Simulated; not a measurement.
# Magnetic state of CrCl3 from several starts, part 2 of 2

Does CrCl3 prefer parallel or opposed moments?

Plane-wave spin-polarised DFT; first run at PBEsol with U = 3.5 eV on Cr d; each input names its own settings.

So far, largest site moment (μB): step 2 (start 1: ferro ++) 2.82; step 3 (run 2 (antiferro +−)) 2.79; step 4 (start 3: antiferro q=(0,1/2,1/2) +−−+) 2.81; step 5 (run 4 (antiferro q=(1/2,1/2,1/2) +−+−)) 2.79; step 6 (run 5 (antiferro q=(0,0,1/2) +−−+)) 2.80.

### 7. Run 6 (antiferro q=(0,0,1/2) +−+−)

The shells start from the occupation matrices of the lowest run so far, in the hope that the orders share one orbital state.

The cell is doubled to 16 atoms to hold this order.

File input.yaml:

```yaml
crystal:
  lattice:
    - [2.9980550308, 1.7309278791, 5.9617363935]
    - [-2.9980550308, 1.7309278791, 5.9617363935]
    - [0.0, -6.9237115164, 11.923472787]
  atoms:
    - { symbol: Cr, position: [0.33346941, 0.33346941, 0.166734705], spin: 3.0 }
    - { symbol: Cr, position: [0.33346941, 0.33346941, 0.666734705], spin: -3.0 }
    - { symbol: Cr, position: [0.66653059, 0.66653059, 0.333265295], spin: 3.0 }
    - { symbol: Cr, position: [0.66653059, 0.66653059, 0.833265295], spin: -3.0 }
    - { symbol: Cl, position: [0.7189922, 0.07437532, 0.21532704] }
    - { symbol: Cl, position: [0.7189922, 0.07437532, 0.71532704] }
    - { symbol: Cl, position: [0.92562468, 0.56934592, 0.1405039] }
    - { symbol: Cl, position: [0.92562468, 0.56934592, 0.6405039] }
    - { symbol: Cl, position: [0.07437532, 0.43065408, 0.3594961] }
    - { symbol: Cl, position: [0.07437532, 0.43065408, 0.8594961] }
    - { symbol: Cl, position: [0.56934592, 0.2810078, 0.46281234] }
    - { symbol: Cl, position: [0.56934592, 0.2810078, 0.96281234] }
    - { symbol: Cl, position: [0.2810078, 0.92562468, 0.28467296] }
    - { symbol: Cl, position: [0.2810078, 0.92562468, 0.78467296] }
    - { symbol: Cl, position: [0.43065408, 0.7189922, 0.03718766] }
    - { symbol: Cl, position: [0.43065408, 0.7189922, 0.53718766] }
magnetization:
  spin_polarized: true
kpoints:
  mp_grid: { grid: [6, 6, 3] }
hamiltonian:
  xc: pbesol
  hubbard:
    occupation_matrices:
      a0_more:
        matrix:
          - [0.9876, 0.0, 0.0, 0.0, 0.0]
          - [0.0, 0.6132, 0.0, 0.2643, -0.0004]
          - [0.0, 0.0, 0.6132, -0.0004, -0.2643]
          - [0.0, 0.2643, -0.0004, 0.8028, 0.0]
          - [0.0, -0.0004, -0.2643, 0.0, 0.8028]
      a0_less:
        matrix:
          - [0.0663, 0.0, 0.0, 0.0, 0.0]
          - [0.0, 0.1813, 0.0, -0.0781, 0.0001]
          - [0.0, 0.0, 0.1813, 0.0001, 0.0781]
          - [0.0, -0.0781, 0.0001, 0.1285, 0.0]
          - [0.0, 0.0001, 0.0781, 0.0, 0.1285]
      a1_more:
        matrix:
          - [0.9876, 0.0, 0.0, 0.0, 0.0]
          - [0.0, 0.6132, 0.0, 0.2643, -0.0004]
          - [0.0, 0.0, 0.6132, -0.0004, -0.2643]
          - [0.0, 0.2643, -0.0004, 0.8028, 0.0]
          - [0.0, -0.0004, -0.2643, 0.0, 0.8028]
      a1_less:
        matrix:
          - [0.0663, 0.0, 0.0, 0.0, 0.0]
          - [0.0, 0.1813, 0.0, -0.0781, 0.0001]
          - [0.0, 0.0, 0.1813, 0.0001, 0.0781]
          - [0.0, -0.0781, 0.0001, 0.1285, 0.0]
          - [0.0, 0.0001, 0.0781, 0.0, 0.1285]
    sites:
      - { site: 0, l: d, u_eff: 3.5, starting_ns: [{ spin: up, occupation_matrix: a0_more }, { spin: down, occupation_matrix: a0_less }] }
      - { site: 1, l: d, u_eff: 3.5, starting_ns: [{ spin: up, occupation_matrix: a0_less }, { spin: down, occupation_matrix: a0_more }] }
      - { site: 2, l: d, u_eff: 3.5, starting_ns: [{ spin: up, occupation_matrix: a1_more }, { spin: down, occupation_matrix: a1_less }] }
      - { site: 3, l: d, u_eff: 3.5, starting_ns: [{ spin: up, occupation_matrix: a1_less }, { spin: down, occupation_matrix: a1_more }] }
    projectors: ortho-atomic
scf:
  occupations: { method: fermi_dirac, width: 0.1 }
  lower_state_search: "off"
checkpoint:
  write: ground.run
  compress: false
  write_wavefunctions: false
  write_every: 100000
```

On the command line:

```sh
$ dft run input.yaml --threads 8 --pin off --max-ram 15360MiB --backend cpu --events-out ev --progress --plain --runs-dir out
```

Elapsed: 48 s, on 8 threads of Arm Neoverse N1, shared host; peak memory 3.9 GiB; 6.3 min of CPU time.

The run ends antiferromagnetic, with moments up to 2.81 μB, 2.41 meV an atom above the first run in free energy.

### 8. The states side by side

Lowest of the starts tried; no proof of the ground state. Ranking, by row:

```
                   typed order        final state  order kept  energy over the lowest (meV an atom)  energy (meV a magnetic atom)  largest moment (μB)  net moment (μB a cell)  atoms
                      ferro ++      ferromagnetic         yes                                     0                             0                2.822                       6      8
    antiferro q=(0,0,1/2) +-+-  antiferromagnetic         yes                                 2.414                         9.654                2.808                       0     16
  antiferro q=(0,1/2,1/2) +--+  antiferromagnetic         yes                                 2.441                         9.763                2.807                       0     16
    antiferro q=(0,0,1/2) +--+  antiferromagnetic         yes                                 4.467                         17.87                2.797                       0     16
                  antiferro +-  antiferromagnetic         yes                                 5.874                          23.5                2.788                       0      8
antiferro q=(1/2,1/2,1/2) +-+-  antiferromagnetic         yes                                 5.921                         23.68                2.788                       0     16
```

### 9. Do the couplings give these energies?

Couplings from a run on the lowest state (constrained moments), the nearest shells, then any above a tenth of the largest J:

```
 pair  distance (Å)  mean J (meV)  range within the shell (meV)
Cr–Cr          3.46          4.56                             0
Cr–Cr          5.96        0.0192                             0
Cr–Cr          6.00         0.200                             0
Cr–Cr          6.89        0.0407                        0.0060
Cr–Cr          6.92       -0.0544                             0
Cr–Cr          8.45      -0.00395                        0.0083
Cr–Cr          9.14        2.2e-4                             0
Cr–Cr          9.16      -0.00192                             0
```

With E = −Σ J e·e over ordered pairs, summed pair by pair out to 11.93 Å, the orders cost (meV a magnetic atom):

```
                   typed order  self-consistent  from the couplings
                      ferro ++              0.0                 0.0
    antiferro q=(0,0,1/2) +-+-              9.7                10.7
  antiferro q=(0,1/2,1/2) +--+              9.8                10.8
    antiferro q=(0,0,1/2) +--+             17.9                20.1
                  antiferro +-             23.5                27.3
antiferro q=(1/2,1/2,1/2) +-+-             23.7                27.5
```

### 10. Summary of results

```yaml
lowest_state_found: ferromagnetic (typed ferro ++)
largest_site_moment_in_that_state: 2.82 μB
net_moment_a_cell_in_that_state: 6 μB
next_state: antiferromagnetic, 9.65 meV a magnetic atom higher
```

In words: Of the runs that finished, the ferromagnetic state from the start «ferro ++» lies lowest, with moments up to 2.82 μB, 9.7 meV a magnetic atom below the next, an antiferromagnetic state. The moments on Cr change by no more than 2 % between the orders, so they keep their size. The couplings rank the orders as the self-consistent runs do; the largest miss is 3.78 meV, on an order at 23.7 meV.

To bear in mind: Only 6 distinct collinear end states were compared; further patterns, canted and longer-period orders are not in the ranking. The cell is a computed entry of a database, at its computed volume; whether it is the phase that this substance takes at low temperature was not checked, so the results belong to this structure alone.

[Logs and program files are shortened in this print: banners, set-up blocks, solver, clock and traceback lines can be left out without a mark of their own.]

[Logs are printed without paths, hosts, clocks, repeated set-up lines and the standing remarks that a program may print on its own settings, such as how far it seeks lower states.]

[Hosts, paths, dates, database ids (printed as entryN), source tags and the programs' standing remarks are cut or masked in the printed files.]

[Where a cell is said to come from a database of computed structures, the database is the Materials Project.]
